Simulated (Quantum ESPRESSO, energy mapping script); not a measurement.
## NaFeO2: J from the energies of magnetic orders

Aim: the exchange couplings of NaFeO2 from the energies of a few collinear orders, and the ordering temperature that they give.

Main program and level: Quantum ESPRESSO 7.5; PBE with U = 4.5 eV on Fe d, ortho-atomic projectors; plane waves, U on orthogonalised atomic orbitals unless named otherwise, collinear spin, no spin–orbit coupling.

The database entry behind the starting cell differs from later determinations by our own check (an axis about 1.0 % short against later determinations), so it need not match the best structure at ambient conditions.

## 1. Set-up

The structure is trigonal, space group R-3m (No. 166). The conventional cell has a = 3.019 Å, b = 3.019 Å, c = 15.934 Å, α = 90.00°, β = 90.00°, γ = 120.00°. Na has 6 O at 2.49 Å nearest. Nearest to Fe lie 6 O at 1.95 Å. Nearest to O lie 3 Fe at 1.95 Å and 3 Na at 2.49 Å. Farther neighbours and most contacts between anions are not listed.

Structure file:

```cif
data_structure
_symmetry_space_group_name_H-M 'P 1'
_symmetry_Int_Tables_number 1
_cell_length_a 5.5900
_cell_length_b 5.5900
_cell_length_c 5.5900
_cell_angle_alpha 31.330
_cell_angle_beta 31.330
_cell_angle_gamma 31.330
_cell_volume 41.92
loop_
_atom_site_label
_atom_site_type_symbol
_atom_site_fract_x
_atom_site_fract_y
_atom_site_fract_z
_atom_site_occupancy
Na1 Na 0.00000 0.00000 0.00000 1
Fe2 Fe 0.50000 0.50000 0.50000 1
O3 O 0.77800 0.77800 0.77800 1
O4 O 0.22200 0.22200 0.22200 1
```

The U corrects the self-interaction that lets semilocal functionals spread d and f electrons too far. Its value here is typed, not computed. These runs use Quantum ESPRESSO.

## 2. Order 1: parallel, cell A of 8 atoms

The parallel order is the zero of energy for this cell and mesh.

The potential files are GBRV's for PBE; pw.x takes the functional from them. The tables below number the atoms in the order of the source structure, while pw.in lists the atoms with a U first.

File pw.in:

```
&control
  calculation = 'scf'
  prefix = 'pw'
  outdir = './tmp/'
  pseudo_dir = './pseudo/'
  verbosity = 'low'
/
&system
  ibrav = 0
  nat = 8
  ntyp = 3
  ecutwfc = 45
  ecutrho = 360
  nbnd = 55
  occupations = 'smearing'
  smearing = 'fd'
  degauss = 0.00367493
  nspin = 2
  starting_magnetization(1) = 0.2500
/
&electrons
  conv_thr = 2.0e-08
  electron_maxstep = 120
  mixing_beta = 0.3
  mixing_mode = 'plain'
/
ATOMIC_SPECIES
  Fe 55.8450 Fe.upf
  Na 22.9898 Na.upf
  O 15.9990 O.upf
CELL_PARAMETERS angstrom
  -1.50936887 2.61430357 0.00000000
  -4.52810662 -2.61430357 0.00000000
  1.50936887 0.87143452 5.31135646
ATOMIC_POSITIONS crystal
  Fe 0.50000000 0.00000000 0.50000000
  Fe 0.00000000 0.50000000 0.50000000
  Na 0.50000000 0.50000000 0.00000000
  Na 0.00000000 0.00000000 0.00000000
  O 0.50000000 0.27800000 0.33400000
  O 0.00000000 0.77800000 0.33400000
  O 0.50000000 0.72200000 0.66600000
  O 0.00000000 0.22200000 0.66600000
K_POINTS automatic
  7 4 4 0 0 0
HUBBARD {ortho-atomic}
U Fe-3d 4.5
```

The run is started by

```console
OMP_NUM_THREADS=1 mpirun -n 8 pw.x -nk 8 -in pw.in > pw.out
```

Log:

```text
Program PWSCF v.7.5 starts
[...]
unit-cell volume          =     565.7355 (a.u.)^3
     number of atoms/cell      =            8
[...]
number of electrons       =        74.00
     number of Kohn-Sham states=           55
     kinetic-energy cutoff     =      45.0000  Ry
     charge density cutoff     =     360.0000  Ry
     scf convergence threshold =      2.0E-08
[...]
Exchange-correlation= SLA  PW   PBE  PBE
[...]
Hubbard projectors: ortho-atomic
     Hubbard parameters of DFT+U (Dudarev formulation) in eV:
[...]
atomic species   magnetization
[...]
4 Sym. Ops., with inversion, found
[...]
number of k points=    40  Fermi-Dirac smearing, width (Ry)=  0.0037
[...]
Number of occupied Hubbard levels =   10.0000
     Atomic wfc used for Hubbard projectors are orthogonalized
[...]
iteration #  1     ecut=    45.00 Ry     beta= 0.30
[...]
Number of occupied Hubbard levels =   10.6650
     total energy              =    -820.11519751 Ry
     estimated scf accuracy    <       2.19570983 Ry
     total magnetization       =    10.00 Bohr mag/cell
     absolute magnetization    =    10.00 Bohr mag/cell
     iteration #  2     ecut=    45.00 Ry     beta= 0.30
[...]
total energy              =    -820.42953596 Ry
     estimated scf accuracy    <       0.24584518 Ry
     total magnetization       =    10.00 Bohr mag/cell
     absolute magnetization    =    10.00 Bohr mag/cell
     iteration #  3     ecut=    45.00 Ry     beta= 0.30
[...]
total energy              =    -820.44842764 Ry
     estimated scf accuracy    <       0.06664837 Ry
     total magnetization       =    10.00 Bohr mag/cell
     absolute magnetization    =    10.00 Bohr mag/cell
     iteration #  4     ecut=    45.00 Ry     beta= 0.30
[...]
total energy              =    -820.45787944 Ry
     estimated scf accuracy    <       0.01737381 Ry
     total magnetization       =    10.00 Bohr mag/cell
     absolute magnetization    =    10.00 Bohr mag/cell
     iteration #  5     ecut=    45.00 Ry     beta= 0.30
[...]
total energy              =    -820.45973772 Ry
     estimated scf accuracy    <       0.00161954 Ry
     total magnetization       =    10.00 Bohr mag/cell
     absolute magnetization    =    10.00 Bohr mag/cell
     iteration #  6     ecut=    45.00 Ry     beta= 0.30
[...]
total energy              =    -820.46001203 Ry
     estimated scf accuracy    <       0.00044281 Ry
     total magnetization       =    10.00 Bohr mag/cell
     absolute magnetization    =    10.00 Bohr mag/cell
     iteration #  7     ecut=    45.00 Ry     beta= 0.30
[...]
total energy              =    -820.46012170 Ry
     estimated scf accuracy    <       0.00004491 Ry
     total magnetization       =    10.00 Bohr mag/cell
     absolute magnetization    =    10.00 Bohr mag/cell
     iteration #  8     ecut=    45.00 Ry     beta= 0.30
[...]
total energy              =    -820.46014302 Ry
     estimated scf accuracy    <       0.00000495 Ry
     total magnetization       =    10.00 Bohr mag/cell
     absolute magnetization    =    10.00 Bohr mag/cell
     iteration #  9     ecut=    45.00 Ry     beta= 0.30
[...]
total energy              =    -820.46014548 Ry
     estimated scf accuracy    <       0.00000107 Ry
     total magnetization       =    10.00 Bohr mag/cell
     absolute magnetization    =    10.00 Bohr mag/cell
     iteration # 10     ecut=    45.00 Ry     beta= 0.30
[...]
total energy              =    -820.46014620 Ry
     estimated scf accuracy    <       0.00000006 Ry
     total magnetization       =    10.00 Bohr mag/cell
     absolute magnetization    =    10.00 Bohr mag/cell
     iteration # 11     ecut=    45.00 Ry     beta= 0.30
[...]
Magnetic moment per site  (integrated on atomic sphere of radius R)
     atom   1 (R=0.267)  charge= 12.9231  magn=  3.9387
     atom   2 (R=0.267)  charge= 12.9231  magn=  3.9387
     atom   3 (R=0.340)  charge=  8.0511  magn=  0.0088
     atom   4 (R=0.340)  charge=  8.0511  magn=  0.0088
     atom   5 (R=0.267)  charge=  5.4674  magn=  0.2923
     atom   6 (R=0.267)  charge=  5.4674  magn=  0.2923
     atom   7 (R=0.267)  charge=  5.4674  magn=  0.2923
     atom   8 (R=0.267)  charge=  5.4674  magn=  0.2923
     End of self-consistent calculation
     =================== HUBBARD OCCUPATIONS ===================
     ------------------------ ATOM    1 ------------------------
     Tr[ns(  1)] (up, down, total) =   4.97825  0.72672  5.70496
     Atomic magnetic moment for atom   1 =   4.25153
     SPIN  1
     eigenvalues:
       0.994  0.995  0.995  0.997  0.997
     eigenvectors (columns):
      -1.000 -0.000 -0.000 -0.000 -0.000
       0.000 -0.411 -0.237  0.763  0.438
       0.000 -0.237  0.411  0.438 -0.763
[...]
-0.000 -0.000  0.176 -0.096 -0.000
      -0.000 -0.000 -0.096  0.152 -0.000
      -0.000 -0.096 -0.000 -0.000  0.152
     Number of occupied Hubbard levels =   11.4099
 ------ SPIN UP ------------
          k = 0.0000 0.0000 0.0000 (  2881 PWs)   bands (ev):
   -81.7720 -81.7678 -47.8555 -47.8489 -47.7080 -47.6714 -47.6600 -47.6599
   -41.7272 -41.7057 -13.8134 -13.6508 -13.6339 -13.5870 -13.5870 -13.5823
    -9.9328  -8.4908  -8.3217  -7.6467   0.9760   1.1347   1.1347   1.3494
     1.7426   2.6134   2.8502   2.8503   3.2592   3.6344   4.3150   5.1448
     5.9714   6.2667   7.1748   7.5145   7.7416   7.7417   8.9736   9.7454
     9.7504   9.7505  12.2915  15.7940  16.7487  17.4812  18.7525  19.3138
    21.0498  23.1676  23.4034  25.0331  25.0701  25.0701  25.6929
          k = 0.0000 0.0000 0.1421 (  2860 PWs)   bands (ev):
   -81.7720 -81.7678 -47.8554 -47.8488 -47.7080 -47.6714 -47.6600 -47.6599
   -41.7272 -41.7057 -13.8140 -13.6604 -13.6340 -13.5871 -13.5871 -13.5820
    -9.8751  -8.4781  -8.3369  -7.7139   1.0046   1.1365   1.1365   1.4466
     1.7435   2.6010   2.8510   2.8511   3.2593   3.6246   4.3554   5.2027
[...]
20.7969  23.0487  23.5635  24.9807  24.9807  25.3716  25.8863
          k =-0.0000 0.0000-0.2842 (  2858 PWs)   bands (ev):
[...]
20.4774  23.1041  24.3539  24.9102  24.9103  25.5922  26.1093
          k =-0.1250-0.0722 0.0474 (  2866 PWs)   bands (ev):
[...]
20.9929  22.3686  23.6868  24.1328  24.2571  25.4465  25.8598
          k =-0.1250-0.0722 0.1895 (  2893 PWs)   bands (ev):
[...]
20.7993  22.7339  23.6462  24.2030  24.3432  25.3686  26.8252
          k =-0.1250-0.0722-0.2368 (  2875 PWs)   bands (ev):
[...]
20.5862  23.0652  23.4641  23.9104  24.7496  25.4620  26.1672
          k =-0.1250-0.0722-0.0947 (  2869 PWs)   bands (ev):
[...]
20.7929  22.5667  23.5461  23.5517  24.4299  25.5724  25.9926
          k = 0.2500 0.1443-0.0947 (  2878 PWs)   bands (ev):
[...]
21.5791  21.5791  22.4547  22.4547  25.6014  25.6015  26.0028
          k = 0.2500 0.1443 0.0474 (  2876 PWs)   bands (ev):
[...]
21.2577  21.4763  22.4975  23.1446  24.8851  25.4949  26.1273
          k = 0.2500 0.1443-0.3789 (  2880 PWs)   bands (ev):
[...]
21.3101  21.3101  23.5159  23.5159  24.0719  24.0719  26.4355
          k =-0.0714 0.1237 0.0000 (  2874 PWs)   bands (ev):
[...]
k =-0.0714 0.1237 0.1421 (  2870 PWs)   bands (ev):
[...]
[... cut ...]
[...]
k = 0.1786 0.2681-0.0947 (  2880 PWs)   bands (ev):
[...]
k = 0.1786 0.2681 0.0474 (  2877 PWs)   bands (ev):
[...]
k = 0.1786 0.2681-0.3789 (  2872 PWs)   bands (ev):
[...]
k =-0.1429 0.2474 0.0000 (  2894 PWs)   bands (ev):
[...]
k =-0.1429 0.2474 0.1421 (  2901 PWs)   bands (ev):
[...]
k =-0.1429 0.2474-0.2842 (  2894 PWs)   bands (ev):
[...]
k =-0.2679 0.1753 0.0474 (  2886 PWs)   bands (ev):
[...]
k =-0.2679 0.1753 0.1895 (  2878 PWs)   bands (ev):
[...]
k =-0.2679 0.1753-0.2368 (  2896 PWs)   bands (ev):
[...]
k =-0.2679 0.1753-0.0947 (  2897 PWs)   bands (ev):
[...]
k = 0.1071 0.3918-0.0947 (  2878 PWs)   bands (ev):
[...]
k = 0.1071 0.3918 0.0474 (  2884 PWs)   bands (ev):
[...]
k = 0.1071 0.3918-0.3789 (  2874 PWs)   bands (ev):
[...]
k =-0.2143 0.3712 0.0000 (  2888 PWs)   bands (ev):
[...]
k =-0.2143 0.3712 0.1421 (  2895 PWs)   bands (ev):
[...]
k =-0.2143 0.3712-0.2842 (  2892 PWs)   bands (ev):
[...]
k =-0.3393 0.2990 0.0474 (  2895 PWs)   bands (ev):
[...]
k =-0.3393 0.2990 0.1895 (  2886 PWs)   bands (ev):
[...]
k =-0.3393 0.2990-0.2368 (  2886 PWs)   bands (ev):
[...]
21.6224  21.8964  23.2477  23.2572  24.2659  24.3482  25.6570
          k =-0.3393 0.2990-0.0947 (  2894 PWs)   bands (ev):
[...]
21.6328  21.9601  23.3272  23.4396  24.1592  24.5400  25.4449
          k = 0.0357 0.5155-0.0947 (  2890 PWs)   bands (ev):
[...]
21.6990  21.6990  23.9739  23.9739  24.8654  24.8654  25.9686
          k = 0.0357 0.5155 0.0474 (  2881 PWs)   bands (ev):
[...]
21.5741  21.6074  23.8982  23.9199  24.1331  24.4265  25.9459
          k = 0.0357 0.5155-0.3789 (  2900 PWs)   bands (ev):
[...]
-41.6996 -41.6996 -13.7971 -13.7971 -13.6277 -13.6277 -13.5764 -13.5763
    -7.8774  -7.8774  -7.5372  -7.5372   3.5358   3.5358   4.8264   4.8264
     6.0542   6.0542   6.5617   6.5617   6.9363   6.9363   7.7782   7.7782
    11.4108  11.4108  12.1388  12.1389  12.1829  12.1829  13.2597  13.2598
    13.7994  13.7994  15.9555  15.9555  18.1895  18.1895  20.4915  20.4915
    21.5005  21.5005  23.7001  23.7001  24.4809  24.4809  25.8595
     the Fermi energy is    10.5828 ev
!    total energy              =    -820.46014667 Ry
     estimated scf accuracy    <       0.00000002 Ry
     smearing contrib. (-TS)   =      -0.00000000 Ry
     internal energy E=F+TS    =    -820.46014666 Ry
     The total energy is F=E-TS. E is the sum of the following terms:
     one-electron contribution =    -525.35957825 Ry
     hartree contribution      =     296.79062546 Ry
     xc contribution           =    -117.18493597 Ry
     ewald contribution        =    -474.90424148 Ry
     Hubbard energy            =       0.19798357 Ry
     total magnetization       =    10.00 Bohr mag/cell
     absolute magnetization    =    10.00 Bohr mag/cell
     convergence has been achieved in  11 iterations
=------------------------------------------------------------------------------=
   JOB DONE.
=------------------------------------------------------------------------------=
```

Run time: 35 s. Hardware: 8 MPI ranks of Intel Xeon Platinum 8559C (Emerald Rapids), shared host; peak memory 1.2 GiB; 4.6 min of CPU time.

Spin moment in the sphere by atom:

| atom | spin moment in the sphere (μB) |
| --- | --- |
| Na1 | 0.01 |
| Na2 | 0.01 |
| Fe3 | 3.94 |
| Fe4 | 3.94 |
| O5 | 0.29 |
| O6 | 0.29 |
| O7 | 0.29 |
| O8 | 0.29 |

The run ends ferromagnetic.

## 3. Compensated +− start in cell A (8 atoms)

This order reverses 4 of the 6 neighbours at 3.02 Å and 4 of the 6 neighbours at 5.59 Å, counted for an average magnetic atom.

pw.in: that of step 2 with these lines changed.

```diff
@@ -10,6 +10,6 @@
   nat = 8
-  ntyp = 3
+  ntyp = 4
   ecutwfc = 45
   ecutrho = 360
-  nbnd = 55
+  nbnd = 50
   occupations = 'smearing'
@@ -19,2 +19,3 @@
   starting_magnetization(1) = 0.2500
+  starting_magnetization(2) = -0.2500
 /
@@ -27,3 +28,4 @@
 ATOMIC_SPECIES
-  Fe 55.8450 Fe.upf
+  Fe1 55.8450 Fe.upf
+  Fe2 55.8450 Fe.upf
   Na 22.9898 Na.upf
@@ -35,4 +37,4 @@
 ATOMIC_POSITIONS crystal
-  Fe 0.50000000 0.00000000 0.50000000
-  Fe 0.00000000 0.50000000 0.50000000
+  Fe1 0.50000000 0.00000000 0.50000000
+  Fe2 0.00000000 0.50000000 0.50000000
   Na 0.50000000 0.50000000 0.00000000
@@ -46,2 +48,3 @@
 HUBBARD {ortho-atomic}
-U Fe-3d 4.5
+U Fe1-3d 4.5
+U Fe2-3d 4.5
```

Log:

```text
[banner, memory and clock lines left out]
Program PWSCF v.7.5 starts
[...]
unit-cell volume          =     565.7355 (a.u.)^3
     number of atoms/cell      =            8
[...]
number of electrons       =        74.00
     number of Kohn-Sham states=           50
     kinetic-energy cutoff     =      45.0000  Ry
     charge density cutoff     =     360.0000  Ry
     scf convergence threshold =      2.0E-08
[...]
Exchange-correlation= SLA  PW   PBE  PBE
[...]
Hubbard projectors: ortho-atomic
     Hubbard parameters of DFT+U (Dudarev formulation) in eV:
[...]
atomic species   magnetization
[...]
4 Sym. Ops., with inversion, found
[...]
number of k points=    40  Fermi-Dirac smearing, width (Ry)=  0.0037
[...]
Number of occupied Hubbard levels =   10.0000
     Atomic wfc used for Hubbard projectors are orthogonalized
[...]
iteration #  1     ecut=    45.00 Ry     beta= 0.30
[...]
Number of occupied Hubbard levels =   10.7010
     total energy              =    -820.12513908 Ry
     estimated scf accuracy    <       2.17534333 Ry
     total magnetization       =    -0.00 Bohr mag/cell
     absolute magnetization    =     9.38 Bohr mag/cell
     iteration #  2     ecut=    45.00 Ry     beta= 0.30
[...]
total energy              =    -820.43798097 Ry
     estimated scf accuracy    <       0.28016254 Ry
     total magnetization       =     0.00 Bohr mag/cell
     absolute magnetization    =     8.58 Bohr mag/cell
     iteration #  3     ecut=    45.00 Ry     beta= 0.30
[...]
total energy              =    -820.46183554 Ry
     estimated scf accuracy    <       0.07038368 Ry
     total magnetization       =    -0.00 Bohr mag/cell
     absolute magnetization    =     8.93 Bohr mag/cell
[...]
total energy              =    -820.47352042 Ry
[...]
iteration # 11     ecut=    45.00 Ry     beta= 0.30
[...]
total energy              =    -820.47352082 Ry
     estimated scf accuracy    <       0.00000009 Ry
     total magnetization       =     0.00 Bohr mag/cell
     absolute magnetization    =     8.98 Bohr mag/cell
     iteration # 12     ecut=    45.00 Ry     beta= 0.30
[...]
Magnetic moment per site  (integrated on atomic sphere of radius R)
     atom   1 (R=0.267)  charge= 12.9317  magn=  3.8879
     atom   2 (R=0.267)  charge= 12.9317  magn= -3.8879
     atom   3 (R=0.340)  charge=  8.0508  magn=  0.0097
[...]
-9.6812  -8.0946  -8.0919  -7.4104   1.5260   1.6739   2.0187   2.2874
[...]
21.2424  23.5467
          k = 0.0000 0.0000 0.1421 (  2860 PWs)   bands (ev):
[...]
21.1658  23.4890
          k =-0.0000 0.0000-0.2842 (  2858 PWs)   bands (ev):
[...]
21.0930  23.5058
          k =-0.1250-0.0722 0.0474 (  2866 PWs)   bands (ev):
[...]
k =-0.1250-0.0722 0.1895 (  2893 PWs)   bands (ev):
[...]
k =-0.1250-0.0722-0.2368 (  2875 PWs)   bands (ev):
[...]
k =-0.1250-0.0722-0.0947 (  2869 PWs)   bands (ev):
[...]
k = 0.2500 0.1443-0.0947 (  2878 PWs)   bands (ev):
[...]
k = 0.2500 0.1443 0.0474 (  2876 PWs)   bands (ev):
[...]
k = 0.2500 0.1443-0.3789 (  2880 PWs)   bands (ev):
[...]
k =-0.0714 0.1237 0.0000 (  2874 PWs)   bands (ev):
[...]
[... cut ...]
[...]
k =-0.1964 0.0515-0.2368 (  2888 PWs)   bands (ev):
[...]
k =-0.1964 0.0515-0.0947 (  2870 PWs)   bands (ev):
[...]
k = 0.1786 0.2681-0.0947 (  2880 PWs)   bands (ev):
[...]
k = 0.1786 0.2681 0.0474 (  2877 PWs)   bands (ev):
[...]
k =-0.1429 0.2474 0.0000 (  2894 PWs)   bands (ev):
[...]
k =-0.1429 0.2474 0.1421 (  2901 PWs)   bands (ev):
[...]
k = 0.1071 0.3918 0.0474 (  2884 PWs)   bands (ev):
[...]
k =-0.3393 0.2990 0.0474 (  2895 PWs)   bands (ev):
[...]
k =-0.3393 0.2990 0.1895 (  2886 PWs)   bands (ev):
[...]
k =-0.3393 0.2990-0.2368 (  2886 PWs)   bands (ev):
[...]
k =-0.3393 0.2990-0.0947 (  2894 PWs)   bands (ev):
[...]
k = 0.0357 0.5155-0.0947 (  2890 PWs)   bands (ev):
[...]
k = 0.0357 0.5155 0.0474 (  2881 PWs)   bands (ev):
[...]
21.0878  21.3216
          k = 0.0357 0.5155-0.3789 (  2900 PWs)   bands (ev):
[...]
7.1186   7.4272   7.5409   8.7040   9.4115  11.7320  12.0823  12.3249
    13.2487  13.5863  15.7364  15.8016  17.8541  18.0887  19.6561  20.1803
    21.2201  21.2812
     the Fermi energy is    10.6547 ev
!    total energy              =    -820.47352105 Ry
     estimated scf accuracy    <       0.00000002 Ry
     smearing contrib. (-TS)   =      -0.00000000 Ry
     internal energy E=F+TS    =    -820.47352105 Ry
     The total energy is F=E-TS. E is the sum of the following terms:
     one-electron contribution =    -525.53976400 Ry
     hartree contribution      =     296.90221154 Ry
     xc contribution           =    -117.14339887 Ry
     ewald contribution        =    -474.90424148 Ry
     Hubbard energy            =       0.21167176 Ry
     total magnetization       =    -0.00 Bohr mag/cell
     absolute magnetization    =     8.98 Bohr mag/cell
     convergence has been achieved in  12 iterations
```

The job ended after 36 s (8 MPI ranks; peak memory 1.2 GiB).

Spin moment in the sphere by atom:

| atom | spin moment in the sphere (μB) |
| --- | --- |
| Na1 | 0.01 |
| Na2 | -0.01 |
| Fe3 | 3.89 |
| Fe4 | -3.89 |
| O5 | -0.08 |
| O6 | 0.08 |
| O7 | -0.08 |
| O8 | 0.08 |

The run ends antiferromagnetic, 90.98 meV a magnetic atom below the parallel order of its cell.

## 4. Run 3 (parallel; cell B, 8 atoms)

The parallel order again, as the reference for this cell.

This run holds the same structure in another cell (α 108.2 → 99.0°, β 90.0 → 105.7°).

File pw.in:

```
&control
  calculation = 'scf'
  prefix = 'pw'
  outdir = './tmp/'
  pseudo_dir = './pseudo/'
  verbosity = 'low'
/
&system
  ibrav = 0
  nat = 8
  ntyp = 3
  ecutwfc = 45
  ecutrho = 360
  nbnd = 55
  occupations = 'smearing'
  smearing = 'fd'
  degauss = 0.00367493
  nspin = 2
  starting_magnetization(1) = 0.2500
/
&electrons
  conv_thr = 2.0e-08
  electron_maxstep = 120
  mixing_beta = 0.3
  mixing_mode = 'plain'
/
ATOMIC_SPECIES
  Fe 55.8450 Fe.upf
  Na 22.9898 Na.upf
  O 15.9990 O.upf
CELL_PARAMETERS angstrom
  -3.01873774 0.00000000 0.00000000
  0.00000000 5.22860715 0.00000000
  1.50936887 -0.87143452 -5.31135646
ATOMIC_POSITIONS crystal
  Fe 0.25000000 0.75000000 0.50000000
  Fe 0.75000000 0.25000000 0.50000000
  Na 0.00000000 0.00000000 0.00000000
  Na 0.50000000 0.50000000 0.00000000
  O 0.83300000 0.61100000 0.66600000
  O 0.33300000 0.11100000 0.66600000
  O 0.66700000 0.88900000 0.33400000
  O 0.16700000 0.38900000 0.33400000
K_POINTS automatic
  7 4 7 0 0 0
HUBBARD {ortho-atomic}
U Fe-3d 4.5
```

Log:

```text
[banner, memory and clock lines left out]
Program PWSCF v.7.5 starts
[...]
unit-cell volume          =     565.7355 (a.u.)^3
     number of atoms/cell      =            8
[...]
number of electrons       =        74.00
     number of Kohn-Sham states=           55
     kinetic-energy cutoff     =      45.0000  Ry
     charge density cutoff     =     360.0000  Ry
[...]
The total energy is F=E-TS. E is the sum of the following terms:
     one-electron contribution =    -525.35923065 Ry
     hartree contribution      =     296.79021803 Ry
     xc contribution           =    -117.18487482 Ry
     ewald contribution        =    -474.90424145 Ry
     Hubbard energy            =       0.19798372 Ry
     total magnetization       =    10.00 Bohr mag/cell
     absolute magnetization    =    10.00 Bohr mag/cell
     convergence has been achieved in  11 iterations
[key lines of the parts left out:]
!    total energy              =    -820.46014518 Ry
the Fermi energy is    10.5830 ev
```

Run time: 51 s. Hardware: 8 MPI ranks; peak memory 1.3 GiB.

The run ends ferromagnetic. For each magnetic atom its energy differs from the parallel run of the first cell by 0.01 meV, an error that one common reference would have brought in.

(Continued in part 2 of 2.)

[Logs and program files are shortened in this print: banners, set-up blocks, solver, clock and traceback lines can be left out without a mark of their own.]

[Logs are printed without paths, hosts, clocks, repeated set-up lines and the standing remarks that a program may print on its own settings, such as how far it seeks lower states.]

[Hosts, paths, dates, database ids (printed as entryN), source tags and the programs' standing remarks are cut or masked in the printed files.]

[Where a cell is said to come from a database of computed structures, the database is the Materials Project.]
